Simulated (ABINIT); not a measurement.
# KMgH3 (Pm-3m): G0W0 in ABINIT against the wavefunction cutoff in GW, part 2 of 2

Aim: move the wavefunction cutoff in GW of a G0W0 run on KMgH3 (Pm-3m) over a wide range.

ABINIT 10.8.3; LDA and many-body steps on it, plane waves. Known limits of the many-body steps: not at the basis limit; coarse k mesh.

So far. Step 2 (Screening, 2×2×2 mesh, 37 bands, screening to 106.1 eV): Local fields lower ε∞ by 11 %. On a Γ-centred mesh this coarse the value itself is usually too large, while a short band sum pulls it down. Step 5 (19 Ha): The gap on the mesh goes from 2.05 eV to 4.20 eV, a correction of +2.15 eV.

### 6. Screening, 2×2×2 mesh, 37 bands, screening to 106.1 eV

This step: RPA screening on LDA, plane waves, norm-conserving pseudopotentials.

Input file run.abi:

```
acell 3*1.0 Angstrom
rprim 
  4.025000000000 0.000000000000 0.000000000000
  0.000000000000 4.025000000000 0.000000000000
  0.000000000000 0.000000000000 4.025000000000
ntypat 3
znucl 19 12 1
natom 5
typat 1 2 3 3 3
xred 
  0.000000000000 0.000000000000 0.000000000000
  0.500000000000 0.500000000000 0.500000000000
  0.000000000000 0.500000000000 0.500000000000
  0.500000000000 0.000000000000 0.500000000000
  0.500000000000 0.500000000000 0.000000000000
pp_dirpath "pseudos"
pseudos "K.upf, Mg.upf, H.upf"
ecut 38
ngkpt 2 2 2
nshiftk 1
shiftk 0 0 0
kptopt 1
chksymbreak 0
istwfk *1
occopt 1
irdwfk 1
optdriver 3
nband 37
ecuteps 3.9
inclvkb 2
awtr 1
symchi 1
ecutwfn 28.5
indata_prefix "in"
outdata_prefix "out"
tmpdata_prefix "tmp"
```

Run with:

```
> OMP_NUM_THREADS=1 mpirun -n 4 abinit run.abi > log
```

The program printed:

```text
.Version 10.8.3 of ABINIT. v10.8.2 released Aug 2026.

 Symmetries : space group Pm -3 m (#221); Bravais cP (primitive cubic)
[... echo of the input left out ...]
== DATASET  1 ==================================================================
-   mpi_nproc: 4, omp_nthreads: 1 (-1 if OMP is not activated)

--- !DatasetInfo
iteration_state: {dtset: 1, }
dimensions: {natom: 5, nkpt: 4, mband: 37, nsppol: 1, nspinor: 1, nspden: 1, mpw: 3218, }
cutoff_energies: {ecut:  28.5, pawecutdg:  -1.0, }
[...]
--------------------------------------------------------------------------------
[... chi0 elements left out ...]
 For q-point:  0.000010 0.000020 0.000030
  dielectric constant =   4.3593
  dielectric constant without local fields =   4.9086

  Average fulfillment of the sum rule on Im[epsilon] for q-point    1 :     34.87  [%]
[... wings left out ...]
  q-point number  2        q = ( 0.500000, 0.000000, 0.000000) [r.l.u.]
--------------------------------------------------------------------------------
[... chi0 elements left out ...]
  Average fulfillment of the sum rule on Im[epsilon] for q-point    2 :     44.15  [%]

 [... 2 further q-points ...]
```

The job ended after 3.3 s (4 MPI ranks of Arm Neoverse V1, shared host; peak memory 0.45 GiB; 13 s of CPU time).

This step gave:

* ε∞ with local fields, on this mesh, along the program's q direction: 4.359
* the same without local fields: 4.909
* plasma frequency: 21.57 eV
* plane waves in the screening matrix: 171

### 7. 28.5 Ha

This step: G0W0 on LDA, plane waves, norm-conserving pseudopotentials.

run.abi, as its differences from that of step 6:

```diff
@@ -26,8 +26,19 @@
 irdwfk 1
-optdriver 3
+optdriver 4
 nband 37
+gwcalctyp 0
+ecutsigx 28.5
+symsigma 1
+nkptgw 3
+kptgw 
+  0.5000000000 0.0000000000 0.0000000000
+  0.5000000000 0.5000000000 0.5000000000
+  0.0000000000 0.0000000000 0.0000000000
+bdgw 
+  10 13
+  9 15
+  10 14
 ecuteps 3.9
-inclvkb 2
-awtr 1
-symchi 1
+irdscr 1
+ppmodel 1
 ecutwfn 28.5
```

The program printed:

```text
.Version 10.8.3 of ABINIT. v10.8.2 released Aug 2026.

 Symmetries : space group Pm -3 m (#221); Bravais cP (primitive cubic)
[... echo of the input left out ...]
== DATASET  1 ==================================================================
-   mpi_nproc: 4, omp_nthreads: 1 (-1 if OMP is not activated)

--- !DatasetInfo
iteration_state: {dtset: 1, }
dimensions: {natom: 5, nkpt: 4, mband: 37, nsppol: 1, nspinor: 1, nspden: 1, mpw: 3218, }
cutoff_energies: {ecut:  28.5, pawecutdg:  -1.0, }
[...]
Band     E0 <VxcDFT>   SigX SigC(E0)      Z dSigC/dE  Sig(E)    E-E0       E
[...]
13   7.350  -9.305  -4.137  -3.292   0.816  -0.225  -7.773   1.532   8.882
       14   7.350  -9.305  -4.137  -3.292   0.816  -0.225  -7.773   1.532   8.882

== END DATASET(S) ==============================================================
================================================================================

 -outvars: echo values of variables after computation  --------
           etotal      0.0000000000E+00
            nband          37
             nkpt           4
          spgroup         221
 [... the other variables as echoed above ...]

 Calculation completed.
```

Wall time 4 s (4 MPI ranks); peak memory 0.39 GiB; 16 s of CPU time.

Numbers from this step:

- G0W0 gap on the points computed: 4.143 eV
- starting gap on the mesh: 2.048 eV
- k of the valence top: 0.5, 0, 0
- k of the conduction bottom: 0.5, 0.5, 0.5
- least direct G0W0 gap on the computed points: 6.421 eV

Against the run before, the gap moves by −0.052 eV.

### 8. Screening, 2×2×2 mesh, 37 bands, screening to 106.1 eV

This step: RPA screening on LDA, plane waves, norm-conserving pseudopotentials.

run.abi, as its differences from that of step 7:

```diff
@@ -26,20 +26,8 @@
 irdwfk 1
-optdriver 4
+optdriver 3
 nband 37
-gwcalctyp 0
-ecutsigx 28.5
-symsigma 1
-nkptgw 3
-kptgw 
-  0.5000000000 0.0000000000 0.0000000000
-  0.5000000000 0.5000000000 0.5000000000
-  0.0000000000 0.0000000000 0.0000000000
-bdgw 
-  10 13
-  9 15
-  10 14
 ecuteps 3.9
-irdscr 1
-ppmodel 1
-ecutwfn 28.5
+inclvkb 2
+awtr 1
+symchi 1
 indata_prefix "in"
```

The program printed:

```text
.Version 10.8.3 of ABINIT. v10.8.2 released Aug 2026.

 Symmetries : space group Pm -3 m (#221); Bravais cP (primitive cubic)
[... echo of the input left out ...]
== DATASET  1 ==================================================================
-   mpi_nproc: 4, omp_nthreads: 1 (-1 if OMP is not activated)

--- !DatasetInfo
iteration_state: {dtset: 1, }
dimensions: {natom: 5, nkpt: 4, mband: 37, nsppol: 1, nspinor: 1, nspden: 1, mpw: 4950, }
cutoff_energies: {ecut:  38.0, pawecutdg:  -1.0, }
[...]
--------------------------------------------------------------------------------
[... chi0 elements left out ...]
 For q-point:  0.000010 0.000020 0.000030
  dielectric constant =   4.3584
  dielectric constant without local fields =   4.9076

  Average fulfillment of the sum rule on Im[epsilon] for q-point    1 :     34.87  [%]
[... wings left out ...]
  q-point number  2        q = ( 0.500000, 0.000000, 0.000000) [r.l.u.]
--------------------------------------------------------------------------------
[... chi0 elements left out ...]
  Average fulfillment of the sum rule on Im[epsilon] for q-point    2 :     44.15  [%]

 [... 2 further q-points ...]
```

Wall time 3.9 s (4 MPI ranks); peak memory 0.48 GiB.

This step gave:

| Item | Value |
| --- | --- |
| ε∞ with local fields, on this mesh, along the program's q direction | 4.358 |
| the same without local fields | 4.908 |
| plasma frequency | 21.57 eV |
| plane waves in the screening matrix | 171 |

### 9. 38 Ha

This step: G0W0 on LDA, plane waves, norm-conserving pseudopotentials.

run.abi, as its differences from that of step 8:

```diff
@@ -26,8 +26,19 @@
 irdwfk 1
-optdriver 3
+optdriver 4
 nband 37
+gwcalctyp 0
+ecutsigx 38
+symsigma 1
+nkptgw 3
+kptgw 
+  0.5000000000 0.0000000000 0.0000000000
+  0.5000000000 0.5000000000 0.5000000000
+  0.0000000000 0.0000000000 0.0000000000
+bdgw 
+  10 13
+  9 15
+  10 14
 ecuteps 3.9
-inclvkb 2
-awtr 1
-symchi 1
+irdscr 1
+ppmodel 1
 indata_prefix "in"
```

The program printed:

```text
.Version 10.8.3 of ABINIT. v10.8.2 released Aug 2026.

 Symmetries : space group Pm -3 m (#221); Bravais cP (primitive cubic)
[... echo of the input left out ...]
== DATASET  1 ==================================================================
-   mpi_nproc: 4, omp_nthreads: 1 (-1 if OMP is not activated)

--- !DatasetInfo
iteration_state: {dtset: 1, }
dimensions: {natom: 5, nkpt: 4, mband: 37, nsppol: 1, nspinor: 1, nspden: 1, mpw: 4950, }
cutoff_energies: {ecut:  38.0, pawecutdg:  -1.0, }
[...]
Band     E0 <VxcDFT>   SigX SigC(E0)      Z dSigC/dE  Sig(E)    E-E0       E
[...]
13   7.350  -9.313  -4.160  -3.292   0.816  -0.225  -7.793   1.520   8.870
       14   7.350  -9.313  -4.160  -3.292   0.816  -0.225  -7.793   1.520   8.870

== END DATASET(S) ==============================================================
================================================================================

 -outvars: echo values of variables after computation  --------
           etotal      0.0000000000E+00
            nband          37
             nkpt           4
          spgroup         221
 [... the other variables as echoed above ...]

 Calculation completed.
```

Elapsed: 4.5 s, on 4 MPI ranks; peak memory 0.63 GiB.

This step gave:

| Quantity | Value |
| --- | --- |
| G0W0 gap on the points computed | 4.135 eV |
| starting gap on the mesh | 2.048 eV |
| k of the valence top | 0.5, 0, 0 |
| k of the conduction bottom | 0.5, 0.5, 0.5 |
| least direct G0W0 gap on the computed points | 6.418 eV |

Against the run before, the gap moves by −0.008 eV.

### 10. Side by side

Times are wall times on 4 MPI ranks of Arm Neoverse V1, shared host, good to a factor of about two. A run's time includes the screening step that it read.

```tsv
run	mesh	bands	screening cutoff (eV)	DFT gap (eV)	gap on the mesh (eV)	direct (eV)	ε∞ used	time
11.4 Ha	2×2×2	37	106.1	2.048	4.309	6.569	4.39	6.2 s
19 Ha	2×2×2	37	106.1	2.048	4.195	6.460	4.37	6.8 s
28.5 Ha	2×2×2	37	106.1	2.048	4.143	6.421	4.36	7.3 s
38 Ha	2×2×2	37	106.1	2.048	4.135	6.418	4.36	8.3 s
```

### 11. Results

| Item | Value |
| --- | --- |
| 11.4 Ha | 4.309 eV |
| 19 Ha | 4.195 eV |
| 28.5 Ha | 4.143 eV |
| 38 Ha | 4.135 eV |
| known limits | not at the basis limit; coarse k mesh |

In words: The setting moved: wavefunction cutoff in GW. From 11.4 Ha to 38 Ha the gap moves by −0.17 eV. It holds to 0.03 eV from 28.5 Ha on. Bands and screening cutoff are coupled, so a series along one setting does not show full convergence. The exchange cutoff follows the wavefunction cutoff here. Bands and cutoff are finite, so the gap is not at the basis limit. The miss can reach some tenths of an eV and take either sign; the mesh is an error of its own. In the G0W0 runs levels were corrected at 3 k points alone, so a gap called «on the mesh» is the least over those, and an edge elsewhere would be missed. The 2×2×2 mesh is coarse for this cell, which bears on the long-range parts of exchange and screening. This is the ideal cubic cell; many perovskites, halides above all, are cubic only on average, and local tilts or off-centring can widen the gap.

[Paths, hosts, dates, memory and timing lines, banners, echoed tables and standing remarks are left out of the program output.]

[Logs are printed without paths, hosts, clocks, repeated set-up lines and the standing remarks that a program may print on its own settings, such as how far it seeks lower states.]

[Runs of the session that timed out or met a known fault of the program may be left out.]

[Hosts, paths, dates, database ids (printed as entryN), source tags and the programs' standing remarks are cut or masked in the printed files.]

[G0W0 gaps are taken among the corrected bands and points alone; a level outside them can change the order at an edge.]

[Where the unnamed code stands beside ABINIT at settings called matched, ABINIT's density can come from a denser mesh and the files from another edition; pairs whose starting gaps differed by over 0.03 eV were left out, so agreement reads better than it is.]
